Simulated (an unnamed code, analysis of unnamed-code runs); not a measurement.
# The vacancy V_Al in AlAs (F-43m) at charge 0, part 2 of 3

How does the lattice of AlAs (F-43m) respond to V_Al at charge 0, and which states lie at the filling edge? The model is a cell of 64 host atoms with 1 Al taken out.

unnamed code; plane-wave PAW DFT, PBE; relaxation and single points of a defect supercell.

So far: Starting point; Relaxation, PBE.

### 3. Single point on the relaxed structure

Level of this step: plane-wave PAW DFT, PBE; single point of a neutral defect supercell on the structure relaxed with PBE (unnamed code).

Defect states can disperse in a cell of this size, so the energy is taken again at a 2×2×2 shifted mesh, on the relaxed structure. This run also reports how far each state near the gap is spread, and the spin density at the nuclei.

The sampling is now a 2×2×2 shifted mesh.

File q0_M3.point/input.yaml:

```yaml
crystal:
  checkpoint: "../q0_M3.relax_smeared.run"
  host: checkpoint
basis:
  ecutwfc: 420
  xc_grid: 2
hamiltonian:
  xc: pbe
kpoints:
  mp_grid: { grid: [2, 2, 2], shift: [0.5, 0.5, 0.5] }
magnetization:
  spin_polarized: true
  initial_magnetization: 3
  spin_locking: { lock_magnetization: hard }
scf:
  occupations: { method: fermi_dirac, width: 0.01 }
  max_iter: 60
output:
  forces: true
  eigenvalues: true
  charged_corrections:
    epsilon: 9.5
    static_epsilon: 11.56
    defect_position: [0.5, 0.5, 0.5]
  eigenstates: { localisation: true }
  populations: true
  efg: {}
  band_densities: [{ bands: [v1, v1] }, { bands: [c1, c1] }]
  write_density: true
  write_potential: true
  volumetric_format: npy
checkpoint:
  read: "../q0_M3.relax_smeared.run"
  write: "../q0_M3.point.run"
  compress: false
  write_wavefunctions: false
  write_every: 100000
```

On the command line:

```sh
dft run input.yaml --threads 4 --pin off --max-ram 14131MiB --backend cpu --events-out ev --progress --plain --runs-dir out
```

Numbers of over 12 decimals in the logs are rounded to 6 here.

The program printed:

```text
[...]
crystal.checkpoint: the structure is that of <dir>, a `relax` run, at its step 4: its result, under pbe at a charge of 0 e; 63 atoms read, 0 with a starting moment; crystal.structure_sha256 for this input is
[...]
Crystal: 63 atoms, lattice volume = 1503.393 Å³
Basis set: ecut = 420 eV, 29423 PW (Γ), exchange–correlation on 160×160×160 points (8 copies of the dense FFT grid, shifted against one another)
Bands: 351, of which v1, the nominal top of the filled ones, is band 287 counted from 1 (286 counted from 0)
Symmetry: 1 space group operations
[...]
k-points: 4 of 8 (time reversal used)
[...]
Stability of the state it starts from, as read at its close in the collinear treatment: not read negative (Ritz values of 1 − χ₀K, real part plus size of imaginary part, from 1.0 to 1.3, by its mixing steps under no symmetry); [...]
Starting moments: Σ|m| = 3 μB on 63 of 63 sites; this step starts from the density that it was given
[...]
iter 1 solved again at ethr=1.85e-5 eV; its pass at ethr=3.10e-3 eV (dr2=1.06e-1 eV) is discarded
[...]
SCF iter   9: F=-172085.972339 eV  HF=-172085.972339 eV  |F-HF|=5.47e-9  |Δ(HF+E_count)|=   5.95e-8  Δρ=2.47e-7 (↑2.17e-7 ↓2.47e-7)  dr2=4.63e-9  dr2_m=4.64e-11  M=3.000 μB ∫|m|=3.169 μB  ethr=7.17e-12  ⟨swp⟩=7.0  Hψ=12960  notcnv=0
SCF 1 converged in 9 iterations: F = -172085.972339 eV  dr2 = 4.63e-9
[...]
SCF converged after 9 iterations
[...]
Magnetization: 3.0000 μB (288.0000 up, 285.0000 down)
Absolute magnetization: 3.1465 μB (∫|ρ↑−ρ↓|, with the PAW one-centre terms)
[...]
Per-site moments (μB) at R_I (Å): [(0.000284115, 1.022674), (-0.000303041, 1.021416), (-0.000303163, 1.021399), [... 60 left out ...]
Free energy (F): -172085.972339 eV
[...]
Internal energy: -172085.972338 eV  (E = F + TS)
E sigma→0 (E₀):  -172085.972339 eV
Entropy (-TS):   -0.000000 eV (-0.000 meV/atom)
Fermi energy:    5.868601 (↑ 6.824676, ↓ 5.759464) eV
[...]
--- Forces (eV/Å), atoms counted from 1 ---
  atom   1  Al    -0.00034310    -0.00014159    -0.00004966
  atom   2  Al    -0.00375927    -0.00170853     0.00196182
  [... 5 atoms left out ...]
  atom   8  As     0.05344507     0.05314446    -0.05304948
  [... 18 atoms left out ...]
  atom  27  Al    -0.02492797     0.02506810     0.03281467
  [... 3 atoms left out ...]
  atom  31  As     0.05316824    -0.05281433     0.05257297
  [... 10 atoms left out ...]
  atom  42  Al    -0.03375244     0.02580755     0.02573358
  [... 1 atom left out ...]
  atom  44  Al     0.02593212    -0.03395360     0.02547679
  [... 1 atom left out ...]
  atom  46  As    -0.05299243    -0.05356857    -0.05324682
  [... 6 atoms left out ...]
  atom  53  As    -0.05349925     0.05244868     0.05307604
  [... 3 atoms left out ...]
  atom  57  Al     0.03158299     0.02466585    -0.02487280
  atom  58  Al     0.02608990     0.02552947    -0.03210506
  atom  59  Al     0.02519601     0.03325932    -0.02554446
  [... 4 atoms left out ...]
  max |Σ_I F_I| component: 2.47e-6 eV/Å
--- PAW observables at the nuclei: V_zz in 10²¹ V/m², potentials from the cell's mean, atoms counted from 1 ---
  [... 14 lines on atoms farther from the defect left out ...]
  atom   8  As V_zz =   +14.431570   η = 0.0001   by run symmetry: allowed
            electrostatic potential = -4512.615704 V   contact ρ = 235498.635555 e/Å³   contact ρ_s (e/Å³): all electrons +2.181675, valence +1.757031
  [... 36 lines on atoms farther from the defect left out ...]
  atom  27  Al V_zz =    -0.424830   η = 0.9851   by run symmetry: allowed
[...]
atom  31  As V_zz =   +14.441976   η = 0.0001   by run symmetry: allowed
[...]
atom  42  Al V_zz =    -0.426048   η = 0.9768   by run symmetry: allowed
[...]
atom  44  Al V_zz =    -0.426758   η = 0.9748   by run symmetry: allowed
[...]
atom  46  As V_zz =   +14.433963   η = 0.0001   by run symmetry: allowed
[...]
atom  53  As V_zz =   +14.426536   η = 0.0002   by run symmetry: allowed
[...]
atom  57  Al V_zz =    -0.424461   η = 0.9943   by run symmetry: allowed
[...]
atom  58  Al V_zz =    -0.425952   η = 0.9913   by run symmetry: allowed
[...]
atom  59  Al V_zz =    -0.425212   η = 0.9811   by run symmetry: allowed
[...]
--- Band table (eV; the first three rows and the last of 8) ---
[...]
[... further k-points left out ...]
--- Löwdin populations: 63 sites ---
  site symbol       q [e]    m [muB]
     0     Al      2.6091    -0.0006
     1     Al      2.6093    -0.0027
  [... 5 atoms left out ...]
     7     As     15.2438     0.5268
  [... 18 atoms left out ...]
    26     Al      2.6202     0.0049
  [... 3 atoms left out ...]
    30     As     15.2437     0.5272
  [... 10 atoms left out ...]
    41     Al      2.6202     0.0049
  [... 1 atom left out ...]
    43     Al      2.6202     0.0049
  [... 1 atom left out ...]
    45     As     15.2438     0.5269
  [... 6 atoms left out ...]
    52     As     15.2439     0.5266
  [... 3 atoms left out ...]
    56     Al      2.6201     0.0049
    57     Al      2.6201     0.0049
    58     Al      2.6201     0.0049
  [... 4 atoms left out ...]
  spilling = 0.002888 (of n_electrons = 573.000000)
--- Band densities, each state counted as filled ---
  window                                       electrons  max residual (eV)  cut levels
  bands: [v1, v1]                    1.000000 + 1.000000             2.5e-4           8
  bands: [c1, c1]                    1.000000 + 1.000000             2.5e-4           8
```

The job ended after 6.9 min (4 threads of Arm Neoverse V1, shared host; peak memory 9.3 GiB; 27 min of CPU time).

Reading the cycles: dr2 is the Hartree energy of the density residual (eV), the measure of convergence; HF is the Harris–Foulkes estimate of the energy, which meets the free energy F at convergence.

Under PBE at a 2×2×2 shifted mesh the largest force component on this structure is 0.05 eV/Å.

States next to the filling edge at the first k-point, on the run's own zero (eigenstates.tsv). The participation number counts the atoms that a state is spread over, of 63; bands count from 0.

```
spin  band  energy (eV)  occupation  participation  largest share on  share
down   279        5.182        1.00           16.7              As46   0.13
down   280        5.284        1.00           39.1              As22   0.06
down   281        5.284        1.00           39.1              As13   0.07
down   282        5.383        1.00           46.6              As16   0.03
down   283        5.616        1.00           44.4              As61   0.04
down   284        5.616        1.00           44.4              As60   0.04
down   285        5.896        0.00            4.1               As8   0.48
down   286        6.263        0.00            6.9              As53   0.32
down   287        6.264        0.00            6.9              As31   0.32
down   288        7.835        0.00           57.8               Al2   0.03
down   289        7.835        0.00           57.8               Al3   0.03
  up   282        5.355        1.00           46.4              As16   0.03
  up   283        5.385        1.00            5.1               As8   0.43
  up   284        5.528        1.00           36.4              As46   0.08
  up   285        5.528        1.00           36.4              As31   0.07
  up   286        5.834        1.00           15.4              As53   0.20
  up   287        5.834        1.00           15.3              As31   0.19
  up   288        7.818        0.00           58.0               Al2   0.03
  up   289        7.818        0.00           58.0               Al3   0.03
  up   290        7.824        0.00           56.2               Al1   0.03
  up   291        8.045        0.00           55.0              Al57   0.03
  up   292        8.409        0.00           56.2               Al1   0.04
```

Under PBE at the first k-point of a 2×2×2 shifted mesh, the highest filled state is spin up, spread over 15 of 63 atoms, and the lowest empty one, 0.06 eV above it, is spin down, spread over 4 of 63 atoms.

Valence electrons by atom (Löwdin), nearest atoms first, with the excess over far atoms of the same element, which can also hold differences between inequivalent host sites (the log counts sites from 0):

| atom | distance from the centre (Å) | electrons | excess |
| --- | --- | --- | --- |
| As46 | 2.46 | 15.244 | -0.085 |
| As31 | 2.46 | 15.244 | -0.085 |
| As53 | 2.47 | 15.244 | -0.085 |
| As8 | 2.47 | 15.244 | -0.085 |
| Al58 | 4.02 | 2.620 | 0.010 |
| Al57 | 4.02 | 2.620 | 0.010 |
| Al59 | 4.02 | 2.620 | 0.010 |
| Al42 | 4.02 | 2.620 | 0.010 |

The largest moments in the atoms' spheres: As31 0.23, As46 0.23, As8 0.23, As53 0.23, As5 0.03, As48 0.03 μB.

Isotropic hyperfine couplings from the contact spin densities (Fermi contact term with core polarisation, no dipolar part), the largest:

| atom | isotope | distance from the centre (Å) | contact spin density (e/Å³) | A (MHz) |
| --- | --- | --- | --- | --- |
| As53 | 75As | 2.47 | 2.18 | 82.8 |
| As8 | 75As | 2.47 | 2.18 | 82.8 |
| As46 | 75As | 2.46 | 2.18 | 82.7 |
| As31 | 75As | 2.46 | 2.18 | 82.7 |
| As32 | 75As | 6.24 | 0.187 | 7.1 |
| As48 | 75As | 6.24 | 0.187 | 7.1 |
| As5 | 75As | 6.24 | 0.187 | 7.1 |
| As29 | 75As | 6.24 | 0.187 | 7.1 |
| As7 | 75As | 6.25 | 0.187 | 7.1 |
| As30 | 75As | 6.24 | 0.187 | 7.1 |

Spin density in the ac plane at fractional y = 0.500, through the centre, with atoms of Al within 0.45 Å of it.

Ten even steps from '_' (-0.21 × 1e-2 e/Å³) to '@' (2.07 × 1e-2 e/Å³), each cell a mean:
```
..........______________________________________________........
................________________________________................
..................____......__________....______................
____....::::::....____....____________......____..::::::....____
____....::::::....__....________________......__..::::::......__
____..........____________________________________..........____
__________________________............__________________________
__________......______..::--::::::::----..________....__________
________......______..==####++----==**##++::________......______
______......______..::**@@@@**==--++%%@@%%==..________....______
__________________..::++****==::::--++****--....________________
__________________..::------::..__..::----::....________________
__________________..::--====--....::--====--....________________
__________________..::++%%%%++--::==**%%##==::..________________
______......________::++@@@@**==--++%%@@%%==..______......______
________......________::++++==--::--++++==..______......________
____________....________..::::......::..__________..____________
______......__________________....__________________......______
____......::....____..______________________..____..::......____
____....::::::....__......______________....____..::::::......__
..........::::....____......__________......____....::::........
..................______..____________..________................
..........__..____________________________________....__........
..........____________________________________________..........
```
Columns run along a (11.5 Å), rows up along c (11.5 Å). Atoms in or near the plane, at fractional coordinates: Al at (0.00, 0.00), Al at (0.25, 0.25), Al at (0.00, 0.50), Al at (0.25, 0.75), Al at (0.50, 0.00), Al at (0.75, 0.25), Al at (0.75, 0.75).

Valence density in the ac plane at fractional y = 0.500, through the centre, with atoms of Al within 0.45 Å of it. It is the smooth field of the valence electrons, not physical close to the nuclei.

Ten even steps from '_' (0.02 e/Å³) to '@' (0.21 e/Å³), each cell a mean:
```
--++%%##==::________..--++%%##==--++%%##==::________..--++%%##==
##@@@@%%++--::......::==**%%@@%%##@@@@%%++--::......::==**%%@@%%
++**######++==----==++**####****++**######**==----==++**####****
::--==++##%%%%######%%##**++--::::--==++##%%%%######%%##**++--::
__..::--**%%@@##**%%@@##++--..____..::--**@@@@##**%%@@##++::..__
____..::++%%**--::==####==..________..::++%%**--::==%%**--..____
____..--++%%##==--++%%##==::________..--++%%##----++%%##==::____
....::==**%%@@%%##@@@@%%++--..____..::==**@@@@%%##@@@@%%++--::..
--==++**####********####**==::......--++######******######**==--
##%%%%##**++--::::--==++==--::......::==++==--::::--==++##%%%%##
++%%@@##++::..______..::::::..______..::::::..____..::--**@@@@**
::==####==..__________......__________....__________..::++%%**--
--++%%##==::__________......________........________..--++%%##==
##@@@@%%++--::......::----::..____..::----::::......::==**%%@@%%
++**######**==----==++**++==::......--++**++==----==++**####****
::--==++##%%%%####%%%%%%**==::..__..--++##%%%%####%%%%##**++--::
__..::--**@@@@**++##@@%%++::..______::--**@@@@**++%%@@##++--..__
____..::++%%**--::==####==..________..::++%%**--::==%%**==..____
____..::++%%##==--++%%##==::________..--++%%##==--++%%##==::____
....::==**%%@@%%##@@@@%%++--::......::==**@@@@%%##%%@@##++--::..
--==++**####**++++**######**==----==++**####****++**######**==--
####%%##**++--::::--==++##%%%%######%%##**++--::::::==++##%%%%##
++%%@@##++::..____..::--**@@@@**++%%@@##++::..____..::--**%%@@**
::==####==..________..::++%%**--::==####==..________..::++%%**--
```
Columns run along a (11.5 Å), rows up along c (11.5 Å). Atoms in or near the plane, at fractional coordinates: Al at (0.00, 0.00), Al at (0.25, 0.25), Al at (0.00, 0.50), Al at (0.25, 0.75), Al at (0.50, 0.00), Al at (0.75, 0.25), Al at (0.75, 0.75).

Electrostatic potential energy in the ac plane at fractional y = 0.500, through the centre, with atoms of Al within 0.45 Å of it. With pseudopotentials it is smooth inside the atoms' cores, unlike the true potential.

Values in eV, 13 rows by 16 columns, each cell a mean:
```
-7  1  9 10 10  9  4 -7 -7  1  9 10 10  9  4 -7
 6  8  8  7  7  8  8  7  6  8  8  7  7  8  8  7
10  9  5 -6 -7  1  9 10 10  9  5 -6 -7  2  9 10
10  9  4 -8 -6 -1  9 10 10 10  3 -8 -6 -1  9 10
 8  8  8  4  3  7  9 10 10  9  8  4  3  7  8  9
-5  4  9 10 10 10 10 11 11 10 10 10 10  9  6 -4
-5 -2  9 10 11 10 11 11 11 11 10 11 10  9  3 -7
-2  5  9  9  9  9  9 10 11 10  9  9  9  9  7  0
 9  9  7  0 -1  6  9 10 10  9  7  0 -1  6  9  9
10  9  3 -8 -5 -2  9 10 10 10  2 -7 -5 -2  9 10
10  9  6 -4 -5  3  9 10 10  9  6 -4 -5  4  9 10
 3  7  8  9  8  8  8  4  3  7  8  8  8  8  8  4
-6 -1  9 10 10  9  3 -7 -6 -1  9 10 10  9  3 -8
```
Columns run along a (11.5 Å; values clipped at the 3rd and 97th percentile), rows up along c (11.5 Å). Atoms in or near the plane, at fractional coordinates: Al at (0.00, 0.00), Al at (0.25, 0.25), Al at (0.00, 0.50), Al at (0.25, 0.75), Al at (0.50, 0.00), Al at (0.75, 0.25), Al at (0.75, 0.75).

[end of part 2 of 3]

[Logs are printed without paths, hosts, clocks, repeated set-up lines and the standing remarks that a program may print on its own settings, such as how far it seeks lower states.]

[Hosts, paths, dates, database ids (printed as entryN), source tags and the programs' standing remarks are cut or masked in the printed files.]

[A defect's name tells the site on which it was built; relaxed atoms can leave that site.]

[For some hosts the program warned that the k-mesh of the response run may be too coarse for force constants and the static dielectric constant; such warnings are not shown here.]
